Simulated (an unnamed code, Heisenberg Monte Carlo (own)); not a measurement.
## NaNiO2: the spin model worked by hand

Task: from a short table of exchange couplings for NaNiO2, derive the molecular field and what follows from it.

Calculated with the unnamed code; PBEsol with U = 6 eV on Ni d; plane-wave spin-polarised DFT, collinear, PAW, exchange couplings from one run's states; PAW set soft_1.

Experimental background.

“Ordering and Spin Waves in NaNiO2 : A Stacked Quantum Ferromagnet” (2004, arxiv:cond-mat/0409727) reports for NaNiO2, monoclinic Jahn-Teller distorted layered structure, by SQUID susceptibility and neutron diffraction (30 g polycrystalline, solid-state synthesis in O2): ordering temperature (Neel temperature) about 23 K [rounded order parameter near the transition; FC/ZFC splitting below about 10 K indicates …].

In doubt: couplings from runs with rigid moments are approximate, which bears on exchange couplings and what follows from them.

## Step 1: The structure

Symmetry: C2/m, No. 12, monoclinic system. The conventional cell has a = 5.330 Å, b = 2.860 Å, c = 5.590 Å, α = 90.00°, β = 110.50°, γ = 90.00°. Nearest to Na lie 6 O at 2.29 to 2.34 Å. Nearest to Ni lie 6 O at 1.95 to 2.17 Å. Nearest to O lie 3 Ni at 1.95 to 2.17 Å and 3 Na at 2.29 to 2.34 Å. Farther neighbours and most contacts between anions are not listed.

## Step 2: What the run gave

File input.yaml:

```yaml
crystal:
  lattice:
    - [5.33, -2.86, 0.0]
    - [5.33, 0.0, 0.0]
    - [-1.9576592612, 0.0, 5.2359975379]
  atoms:
    - { symbol: Na, position: [0.0, 0.5, 0.5] }
    - { symbol: Na, position: [0.5, 0.5, 0.5] }
    - { symbol: Ni, position: [0.0, 0.0, 0.0], spin: 1.1 }
    - { symbol: Ni, position: [0.5, 0.0, 0.0], spin: -1.1 }
    - { symbol: O, position: [0.0, 0.278, 0.795] }
    - { symbol: O, position: [0.5, 0.278, 0.795] }
    - { symbol: O, position: [0.0, 0.722, 0.205] }
    - { symbol: O, position: [0.5, 0.722, 0.205] }
magnetization:
  spin_polarized: true
kpoints:
  mp_grid: { grid: [6, 12, 6] }
  band_path:
    path:
      - [0.0, 0.0, 0.0]
      - [-0.5, 0.0, 0.0]
      - [-0.5, 0.0, 0.5]
      - [0.0, 0.0, 0.5]
      - [0.0, 0.0, 0.0]
      - [-0.5, -0.5, 0.5]
      - [-1.0, -0.5, 0.5]
    npoints: 11
hamiltonian:
  xc: pbesol
  hubbard:
    sites: [{ species: Ni, l: d, u_eff: 6.0, starting_ns: occupation_matrices }]
    projectors: ortho-atomic
  pseudopotentials: { kind: paw, paw: { folder: soft_1 }, xc_functional: pbe }
scf:
  occupations: { method: fermi_dirac, width: 0.05 }
  lower_state_search: "off"
output:
  write_bands: true
  eigenstates:
    nscf_kmesh: { grid: [6, 12, 6] }
    top_band: c78
    exchange_couplings: { magnetic: [{ species: Ni }] }
checkpoint:
  read: ground.run
```

Started as:

```
$ dft run input.yaml --threads 4 --pin off --max-ram 8192MiB --backend cpu --events-out ev --progress --plain --runs-dir out
```

Numbers of over 12 decimals in the logs are rounded to 6 here.

The program printed:

```text
[...]
k-point 0 ↑: bands = [... 35 lower, 7.3403, 7.5303, 7.7498, 8.5177, 9.7056, 11.1967, 11.4810, 13.0639, ... 6 higher]
  k-point 1 ↑: bands = [... 35 lower, 7.1510, 7.5130, 7.7043, 8.4870, 9.7125, 11.2014, 11.4842, 13.4016, ... 6 higher]
  k-point 2 ↑: bands = [... 35 lower, 6.8534, 7.4786, 7.6417, 8.4294, 9.7256, 11.2110, 11.4837, 14.2376, ... 6 higher]
  k-point 133 ↓: bands = [... 35 lower, 7.1939, 7.3604, 7.3805, 7.4514, 9.6524, 11.0825, 11.1764, 15.8086, ... 6 higher]
Occupation matrices written to <dir>
[key lines of the parts left out:]
SCF converged after 20 iterations
Magnetization: -0.0000 μB (39.0000 up, 39.0000 down)
Free energy (F): -16799.489196 eV
Fermi energy:    8.635659 eV
```

Elapsed: 22 min, on 4 threads of Arm Neoverse V1, shared host; peak memory 2.3 GiB.

This run about the antiferromagnetic state, at constrained moments, gave the couplings below. The convention is E = −Σ J_ij e_i·e_j over ordered pairs of unit vectors, so every pair counts twice and J > 0 favours parallel moments. The Ni atoms that carry the moments see the same couplings, so one of them stands for all; s is +1 for neighbours whose moment is parallel in this state and −1 for opposed ones.

```csv
distance (Å),neighbours z,s,J (meV)
2.86,2,+1,2.33
3.02,4,-1,-0.441
5.05,4,-1,0.0162
5.33,2,+1,-0.0798
5.47,4,-1,0.0256
5.59,2,+1,-0.00445
5.72,2,+1,0.04
6.05,4,+1,0.925
6.23,2,+1,0.0832
6.28,4,+1,0.202
```

Shells beyond 6.28 Å are left out: from this cut on the running sum stays, over the next shells, within 2.5 % of the sum out to 11.5 Å, so closeness to the program's value is partly built in; the exercise shows the formula.

## Step 3: The molecular field

In mean field each spin sees h = 2 J₀ m along its own direction, with J₀ = Σ z s J (the 2 comes from counting each pair twice). For classical unit spins m = coth x − 1/x with x = h/k_BT, which is x/3 for small x, so order sets in at k_BT = 2 J₀/3.

| distance (Å) | z × s × J | term (meV) | running J₀ (meV) | 2 J₀/3k_B (K) |
| --- | --- | --- | --- | --- |
| 2.86 | 2 × (+1) × (2.33) | 4.66 | 4.66 | 36.1 |
| 3.02 | 4 × (-1) × (-0.441) | 1.76 | 6.42 | 49.7 |
| 5.05 | 4 × (-1) × (0.0162) | -0.0648 | 6.36 | 49.2 |
| 5.33 | 2 × (+1) × (-0.0798) | -0.160 | 6.20 | 48.0 |
| 5.47 | 4 × (-1) × (0.0256) | -0.102 | 6.10 | 47.2 |
| 5.59 | 2 × (+1) × (-0.00445) | -0.0089 | 6.09 | 47.1 |
| 5.72 | 2 × (+1) × (0.04) | 0.08 | 6.17 | 47.7 |
| 6.05 | 4 × (+1) × (0.925) | 3.7 | 9.87 | 76.3 |
| 6.23 | 2 × (+1) × (0.0832) | 0.166 | 10.0 | 77.6 |
| 6.28 | 4 × (+1) × (0.202) | 0.808 | 10.8 | 83.9 |

With k_B = 0.08617 meV/K: T = 2 × 10.84 / (3 × 0.08617) = 83.9 K. The program, summing all shells, gives 83.9 K.

## Step 4: A check against total energies

The energy of a collinear order is −Σ z s J a spin, with the signs s of that order. Summed by program over every pair out to 11.5 Å, against the free energies of self-consistent runs at a smearing of 0.05 eV (meV a magnetic atom, above «antiferro q=(1/2,1/2,0) +−»; q in fractions of the reciprocal vectors of the smallest cell):

| typed order | from the couplings | self-consistent | largest moment (μB) |
| --- | --- | --- | --- |
| ferro + | 3.28 | 1.33 | 1.13 |
| antiferro q=(1/2,1/2,1/2) +− | 2.03 | 2.02 | 1.12 |
| antiferro q=(0,0,1/2) +− | 5.01 | 4.23 | 1.12 |
| antiferro q=(0,1/2,0) +− | 12.4 | 11.8 | 1.09 |

## Step 5: Summary of results

| Quantity | Value |
| --- | --- |
| J₀ from the table | 10.8 meV |
| mean-field temperature by hand | 83.9 K |
| mean-field temperature of the program | 83.9 K |

The table gives J₀ = 10.8 meV and a mean-field temperature of 83.9 K, 0.062 % from the program's value. Summed by distance, the neighbours at 2.86 Å support the order most, with 4.66 meV. The couplings miss the energies of the other orders by up to 146 %; leaving out the last 1 Å of pairs moves the sums by up to 0.0213 meV. Fluctuations lower the estimate: 61.7 K by Tyablikov, 61.3 K by Monte Carlo (own code), smoothed heat-capacity peak and 67.5 K by its susceptibility peak, against 83.9 K in mean field. Possible causes of the miss against experiment: the U used is a customary value (see the range over U).

To bear in mind: The temperatures are classical; the common factor (S+1)/S = 3 would raise each of them and widen every miss. On simple test lattices, Monte Carlo cells of this size put the heat-capacity peak about 5 % under the transition. In sibling runs with other settings (the kind of rotation, the Hubbard U and strain; 12 of 12 at rigid moments) this order is in none of them the lowest by its couplings. This exercise is set only for crystals whose listed pairs give the program's mean-field value within 4 %, so that agreement is no test of the method. Temperatures are for classical spins of fixed length. The cell is a database entry; whether it is the phase that this substance takes at low temperature was not checked, so the results belong to this structure alone. The program's own search for lower states was off in the run that this rests on.

Comparison with the measured values:

```
                quantity  measured  mean field, by hand        Tyablikov  Monte Carlo (own code), smoothed heat-capacity peak  its susceptibility peak
ordering temperature (K)        23      83.9 (+264.7 %)  61.7 (+168.3 %)                                      61.3 (+166.4 %)          67.5 (+193.3 %)
```

Measured values from arxiv:cond-mat/0409727 (2004).

Verdict: For the ordering temperature, of the levels listed nearest comes Monte Carlo (own code), smoothed heat-capacity peak (+166.4 %) and farthest mean field, by hand (+264.7 %). No cell relaxation is part of this session.

[Logs and program files are shortened in this print: banners, set-up blocks, solver, clock and traceback lines can be left out without a mark of their own.]

[Logs are printed without paths, hosts, clocks, repeated set-up lines and the standing remarks that a program may print on its own settings, such as how far it seeks lower states.]

[Hosts, paths, dates, database ids (printed as entryN), source tags and the programs' standing remarks are cut or masked in the printed files.]

[Where a cell is said to come from a database of computed structures, the database is the Materials Project.]
